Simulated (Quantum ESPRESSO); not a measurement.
## ZnSe (Stilleite): phonons by level of theory

Wanted: the same phonon run on ZnSe (Stilleite) at several levels.

Method: DFT LDA, scalar-relativistic, plane waves, GBRV ultrasoft pseudopotentials, in Quantum ESPRESSO 7.5.

**Measured values to reproduce.**

For ZnSe, zincblende (pure ZnSe, earlier work), “Phonon-based partition of (ZnSe-like) semiconductor mixed crystals on approach to their pressure-induced structural transition” (2020, arxiv:2008.07187) quotes earlier work: Raman mode (TO) about 207 cm⁻¹ [Literature Raman frequency quoted as a normalising parameter in the cross-section model].

## Step 1: The structure

The structure is cubic, space group F-43m (No. 216). The conventional cell has a = 5.668 Å, b = 5.668 Å, c = 5.668 Å, α = 90.00°, β = 90.00°, γ = 90.00°. Zn has 4 Se at 2.45 Å nearest. Nearest to Se lie 4 Zn at 2.45 Å. Farther neighbours and most contacts between anions are not listed.

## Step 2: A first look

Before anything dear is run, a loose run with smearing shows whether this is a metal and how far the cell is from rest.

Contents of probe.in:

```
 &control
    calculation='scf',
    prefix='x',
    outdir='./tmp',
    pseudo_dir='./pseudo',
    tprnfor=.true.,
    tstress=.true.,
    verbosity='high',
 /
 &system
    ibrav=0,
    nat=2,
    ntyp=2,
    ecutwfc=45.0,
    ecutrho=270.0,
    occupations='smearing',
    smearing='gaussian',
    degauss=0.01,
 /
 &electrons
    conv_thr=1.0d-07,
    mixing_beta=0.7,
    electron_maxstep=100,
 /
ATOMIC_SPECIES
 Zn     65.3800  Zn.upf
 Se     78.9710  Se.upf
CELL_PARAMETERS angstrom
     0.000000000    2.833800000    2.833800000
     2.833800000    0.000000000    2.833800000
     2.833800000    2.833800000    0.000000000
ATOMIC_POSITIONS crystal
 Zn     0.000000000   0.000000000   0.000000000
 Se     0.250000000   0.250000000   0.250000000
K_POINTS automatic
 6 6 6 0 0 0
```

Launch:

```
$ OMP_NUM_THREADS=1 mpirun -n 4 pw.x -nk 4 -in probe.in > probe.out
```

The program printed:

```text
[banners, grids, parts of the stress and lines that vanish by symmetry left out]
Program PWSCF v.7.5
     Message from routine setup:
     using ibrav=0 with symmetry is DISCOURAGED, use correct ibrav instead
[...]
kinetic-energy cutoff     =      45.0000  Ry
     charge density cutoff     =     270.0000  Ry
     scf convergence threshold =      1.0E-07
[...]
Exchange-correlation= SLA  PZ   NOGX NOGC
                           (   1   1   0   0   0   0   0)
[...]
24 Sym. Ops. (no inversion) found
[...]
(     0          1          0      )
                  (     0          0          1      )
[...]
( -0.0000000  1.0000000  0.0000000 )
                  ( -0.0000000  0.0000000  1.0000000 )
[...]
(     1          0         -1      )
                  (     0          0         -1      )
[...]
(  0.0000000  1.0000000 -0.0000000 )
[...]
(     1         -1          0      )
                  (     0         -1          0      )
[...]
(  0.0000000 -0.0000000  1.0000000 )
                  (  0.0000000 -1.0000000  0.0000000 )
[...]
number of k points=    16  Gaussian smearing, width (Ry)=  0.0100
[...]
End of self-consistent calculation
[...]
the Fermi energy is     6.5573 ev
!    total energy              =    -504.52403001 Ry
[...]
convergence has been achieved in   6 iterations
[...]
atom    1 type  1   force =    -0.00000000   -0.00000000    0.00000000
     atom    2 type  2   force =     0.00000000    0.00000000   -0.00000000
[...]
Total force =     0.000000     Total SCF correction =     0.000000
[...]
total   stress  (Ry/bohr**3)                   (kbar)     P=      -33.90
[...]
XML data file, charge density, pseudopotentials, collected wavefunctions

   JOB DONE.
```

The job ended after 8.9 s (4 MPI ranks of Intel Xeon at 2.70GHz, shared host; 34 s of CPU time).

Read from the output:

```
volume per atom   : 22.76 Å³
pressure          : -3.390 GPa
gap on the k-mesh : 1.021 eV
```

A gap of 1.0 eV opens on this mesh, so the crystal is taken as an insulator; the start stands at -3.4 GPa.

## Step 3: Relaxation

The relaxation runs at a cutoff a fifth above that of the response, since stress converges more slowly with the basis than frequencies do. Forces and stress are brought to rest with tight thresholds.

Contents of relax.in:

```
 &control
    calculation='vc-relax',
    prefix='x',
    outdir='./tmp',
    pseudo_dir='./pseudo',
    tprnfor=.true.,
    tstress=.true.,
    forc_conv_thr=2.0d-05,
    etot_conv_thr=1.0d-07,
    nstep=40,
 /
 &system
    ibrav=0,
    nat=2,
    ntyp=2,
    ecutwfc=54,
    ecutrho=324.0,
    occupations='fixed',
    nbnd=15,
 /
 &electrons
    conv_thr=1.0d-11,
    mixing_beta=0.7,
    electron_maxstep=100,
 /
 &ions
 /
 &cell
    press_conv_thr=0.2,
 /
ATOMIC_SPECIES
 Zn     65.3800  Zn.upf
 Se     78.9710  Se.upf
CELL_PARAMETERS angstrom
     0.000000000    2.833800000    2.833800000
     2.833800000    0.000000000    2.833800000
     2.833800000    2.833800000    0.000000000
ATOMIC_POSITIONS crystal
 Zn     0.000000000   0.000000000   0.000000000
 Se     0.250000000   0.250000000   0.250000000
K_POINTS automatic
 8 8 8 0 0 0
```

Launch:

```
$ OMP_NUM_THREADS=1 mpirun -n 4 pw.x -nk 4 -in relax.in > relax.out
```

The program printed:

```text
[banners, grids, parts of the stress and lines that vanish by symmetry left out]
[banner, memory and clock lines left out]
Program PWSCF v.7.5

[...]
kinetic-energy cutoff     =      54.0000  Ry
     charge density cutoff     =     324.0000  Ry
     scf convergence threshold =      1.0E-11
[...]
energy convergence thresh.=      1.0E-07
     force convergence thresh. =      2.0E-05
     press convergence thresh. =      2.0E-01
     Exchange-correlation= SLA  PZ   NOGX NOGC
                           (   1   1   0   0   0   0   0)
[...]
24 Sym. Ops. (no inversion) found
[...]
number of k points=    29
[...]
End of self-consistent calculation
[...]
highest occupied, lowest unoccupied level (ev):     6.0315    7.0561
!    total energy              =    -504.52597222 Ry
[...]
convergence has been achieved in  10 iterations
[...]
atom    1 type  1   force =     0.00000000   -0.00000000    0.00000000
     atom    2 type  2   force =     0.00000000   -0.00000000    0.00000000
     Total force =     0.000000     Total SCF correction =     0.000000
[...]
total   stress  (Ry/bohr**3)                   (kbar)     P=      -33.70
[...]
number of bfgs steps    =   0
[...]
CELL_PARAMETERS (angstrom)
[...]
ATOMIC_POSITIONS (crystal)
Zn               0.0000000000        0.0000000000       -0.0000000000
Se               0.2500000000        0.2500000000        0.2500000000
[...]
New effective cutoffs (rho, wfc):  327.25   54.61
[...]
End of self-consistent calculation
[...]
highest occupied, lowest unoccupied level (ev):     6.2626    7.3562
!    total energy              =    -504.52698625 Ry
[...]
convergence has been achieved in   7 iterations
[...]
atom    1 type  1   force =    -0.00000000    0.00000000    0.00000000
     atom    2 type  2   force =     0.00000000    0.00000000    0.00000000
     Total force =     0.000000     Total SCF correction =     0.000000
[...]
total   stress  (Ry/bohr**3)                   (kbar)     P=      -23.35
[...]
number of bfgs steps    =   1
[...]
CELL_PARAMETERS (angstrom)
[...]
ATOMIC_POSITIONS (crystal)
Zn               0.0000000000        0.0000000000       -0.0000000000
Se               0.2500000000        0.2500000000        0.2500000000
[...]
New effective cutoffs (rho, wfc):  332.98   55.57
[...]
End of self-consistent calculation
[...]
highest occupied, lowest unoccupied level (ev):     6.6205    7.8202
!    total energy              =    -504.52777345 Ry
[...]
convergence has been achieved in   9 iterations
[...]
atom    1 type  1   force =     0.00000000   -0.00000000   -0.00000000
     atom    2 type  2   force =    -0.00000000    0.00000000    0.00000000
     Total force =     0.000000     Total SCF correction =     0.000000
[...]
total   stress  (Ry/bohr**3)                   (kbar)     P=       -6.15
[...]
number of bfgs steps    =   2
[...]
CELL_PARAMETERS (angstrom)
[...]
ATOMIC_POSITIONS (crystal)
[...]
New effective cutoffs (rho, wfc):  335.02   55.91
[...]
End of self-consistent calculation
[...]
highest occupied, lowest unoccupied level (ev):     6.7486    7.9860
!    total energy              =    -504.52782338 Ry
[...]
convergence has been achieved in   8 iterations
[...]
atom    1 type  1   force =    -0.00000000    0.00000000   -0.00000000
     atom    2 type  2   force =     0.00000000   -0.00000000    0.00000000
     Total force =     0.000000     Total SCF correction =     0.000000
[...]
total   stress  (Ry/bohr**3)                   (kbar)     P=        0.38
[...]
number of bfgs steps    =   3
[...]
CELL_PARAMETERS (angstrom)
[...]
ATOMIC_POSITIONS (crystal)
[...]
New effective cutoffs (rho, wfc):  334.90   55.89
[...]
End of self-consistent calculation
[...]
highest occupied, lowest unoccupied level (ev):     6.7410    7.9763
!    total energy              =    -504.52782476 Ry
[...]
convergence has been achieved in   6 iterations
[...]
atom    1 type  1   force =     0.00000000   -0.00000000    0.00000000
     atom    2 type  2   force =     0.00000000   -0.00000000   -0.00000000
     Total force =     0.000000     Total SCF correction =     0.000000
[...]
total   stress  (Ry/bohr**3)                   (kbar)     P=       -0.00
[...]
number of bfgs steps    =   4
[...]
small trust_radius: resetting bfgs history
[...]
CELL_PARAMETERS (angstrom)
[...]
ATOMIC_POSITIONS (crystal)
[...]
New effective cutoffs (rho, wfc):  334.90   55.89
[...]
End of self-consistent calculation
[...]
highest occupied, lowest unoccupied level (ev):     6.7411    7.9763
!    total energy              =    -504.52782476 Ry
[...]
convergence has been achieved in   1 iterations
[...]
atom    1 type  1   force =     0.00000000   -0.00000000    0.00000000
     atom    2 type  2   force =    -0.00000000    0.00000000   -0.00000000
     Total force =     0.000000     Total SCF correction =     0.000000
[...]
total   stress  (Ry/bohr**3)                   (kbar)     P=        0.01
[...]
bfgs converged in   6 scf cycles and   5 bfgs steps
[...]
End of BFGS Geometry Optimization
     Final enthalpy           =    -504.5278247636 Ry
     File ./tmp/x.bfgs deleted, as requested
[...]
CELL_PARAMETERS (angstrom)
[...]
ATOMIC_POSITIONS (crystal)
Zn              -0.0000000000        0.0000000000       -0.0000000000
Se               0.2500000000        0.2500000000        0.2500000000
[...]
Final scf calculation at the relaxed structure.
[...]
kinetic-energy cutoff     =      54.0000  Ry
     charge density cutoff     =     324.0000  Ry
     scf convergence threshold =      1.0E-13
[...]
press convergence thresh. =      2.0E-01
     Exchange-correlation= SLA  PZ   NOGX NOGC
                           (   1   1   0   0   0   0   0)
[...]
24 Sym. Ops. (no inversion) found
[...]
number of k points=    29
[...]
End of self-consistent calculation
[...]
highest occupied, lowest unoccupied level (ev):     6.7411    7.9764
!    total energy              =    -504.52773626 Ry
[...]
convergence has been achieved in  11 iterations
[...]
atom    1 type  1   force =    -0.00000000    0.00000000    0.00000000
     atom    2 type  2   force =     0.00000000   -0.00000000    0.00000000
     Total force =     0.000000     Total SCF correction =     0.000000
[...]
total   stress  (Ry/bohr**3)                   (kbar)     P=       -0.61
[...]
XML data file, charge density, pseudopotentials, collected wavefunctions
```

Elapsed: 62 s, on 4 MPI ranks; 4.1 min of CPU time.

Relaxation path:

| step | energy less that of the first step (eV) | largest force (eV/Å) | pressure (GPa) | volume (Å³) |
| --- | --- | --- | --- | --- |
| 1 | 0.0000 | 0.0000 | -3.37 | 45.51 |
| 2 | -0.0138 | 0.0000 | -2.33 | 44.74 |
| 3 | -0.0245 | 0.0000 | -0.61 | 43.59 |
| 4 | -0.0252 | 0.0000 | 0.04 | 43.19 |
| 5 | -0.0252 | 0.0000 | 0.00 | 43.21 |
| 6 | -0.0252 | 0.0000 | 0.00 | 43.21 |
| 7 | -0.0240 | 0.0000 | -0.06 | 43.21 |

```
conventional cell, symmetrised  before  after  change
                         a (Å)   5.668  5.570  -1.7 %
                         b (Å)   5.668  5.570  -1.7 %
                         c (Å)   5.668  5.570  -1.7 %
              volume (Å³/atom)   22.76  21.61  -5.1 %
```

Final coordinates:

```cif
data_structure
_symmetry_space_group_name_H-M 'P 1'
_symmetry_Int_Tables_number 1
_cell_length_a 3.9389
_cell_length_b 3.9389
_cell_length_c 3.9389
_cell_angle_alpha 60.000
_cell_angle_beta 60.000
_cell_angle_gamma 60.000
_cell_volume 43.21
loop_
_atom_site_label
_atom_site_type_symbol
_atom_site_fract_x
_atom_site_fract_y
_atom_site_fract_z
_atom_site_occupancy
Zn1 Zn 0.00000 0.00000 0.00000 1
Se2 Se 0.25000 0.25000 0.25000 1
```

The last row of the table of steps is pw.x's closing run on a basis chosen anew for the final cell, so its energy can jump.

Numbers from this step:

| Property | Result |
| --- | --- |
| volume per atom | 21.61 Å³ |
| pressure | -0.061 GPa |
| gap on the k-mesh | 1.235 eV |

The volume changes by -5.1 % from the cell with which this run began.

## Step 4: Self-consistent run for the response

Perturbation theory inherits every error of the wavefunctions, so the threshold is set near the limit of the arithmetic. With a gap, occupations are fixed, which also allows the response to an electric field.

Contents of scf.in:

```
 &control
    calculation='scf',
    prefix='x',
    outdir='./tmp',
    pseudo_dir='./pseudo',
    tprnfor=.true.,
    tstress=.true.,
 /
 &system
    ibrav=0,
    nat=2,
    ntyp=2,
    ecutwfc=45.0,
    ecutrho=270.0,
    occupations='fixed',
    nbnd=15,
 /
 &electrons
    conv_thr=1.0d-12,
    mixing_beta=0.7,
    electron_maxstep=100,
 /
ATOMIC_SPECIES
 Zn     65.3800  Zn.upf
 Se     78.9710  Se.upf
CELL_PARAMETERS angstrom
     0.000000000    2.785221747    2.785221747
     2.785221747    0.000000000    2.785221747
     2.785221747    2.785221747    0.000000000
ATOMIC_POSITIONS crystal
 Zn     0.000000000   0.000000000   0.000000000
 Se     0.250000000   0.250000000   0.250000000
K_POINTS automatic
 8 8 8 0 0 0
```

Launch:

```
$ OMP_NUM_THREADS=1 mpirun -n 4 pw.x -nk 4 -in scf.in > scf.out
```

The program printed:

```text
[banners, grids, parts of the stress and lines that vanish by symmetry left out]
[banner, memory and clock lines left out]
Program PWSCF v.7.5

[...]
kinetic-energy cutoff     =      45.0000  Ry
     charge density cutoff     =     270.0000  Ry
     scf convergence threshold =      1.0E-12
[...]
Exchange-correlation= SLA  PZ   NOGX NOGC
                           (   1   1   0   0   0   0   0)
[...]
24 Sym. Ops. (no inversion) found
[...]
number of k points=    29
[...]
End of self-consistent calculation
[...]
highest occupied, lowest unoccupied level (ev):     6.7416    7.9762
!    total energy              =    -504.52623214 Ry
[...]
convergence has been achieved in  11 iterations
[...]
atom    1 type  1   force =    -0.00000000    0.00000000    0.00000000
     atom    2 type  2   force =    -0.00000000    0.00000000    0.00000000
     Total force =     0.000000     Total SCF correction =     0.000000
[...]
total   stress  (Ry/bohr**3)                   (kbar)     P=       -2.32
[...]
XML data file, charge density, pseudopotentials, collected wavefunctions
```

The job ended after 9.6 s (4 MPI ranks; 37 s of CPU time).

Read from the output:

| Item | Value |
| --- | --- |
| pressure | -0.2320 GPa |

The cell stands at -0.23 GPa, close enough for stiff modes, while soft ones can move.

(Continued in part 2 of 4.)

[Host names and launcher messages were left out of these logs when they were recorded.]

[Logs are printed without paths, hosts, clocks, repeated set-up lines and the standing remarks that a program may print on its own settings, such as how far it seeks lower states.]

[Hosts, paths, dates, database ids (printed as entryN), source tags and the programs' standing remarks are cut or masked in the printed files.]
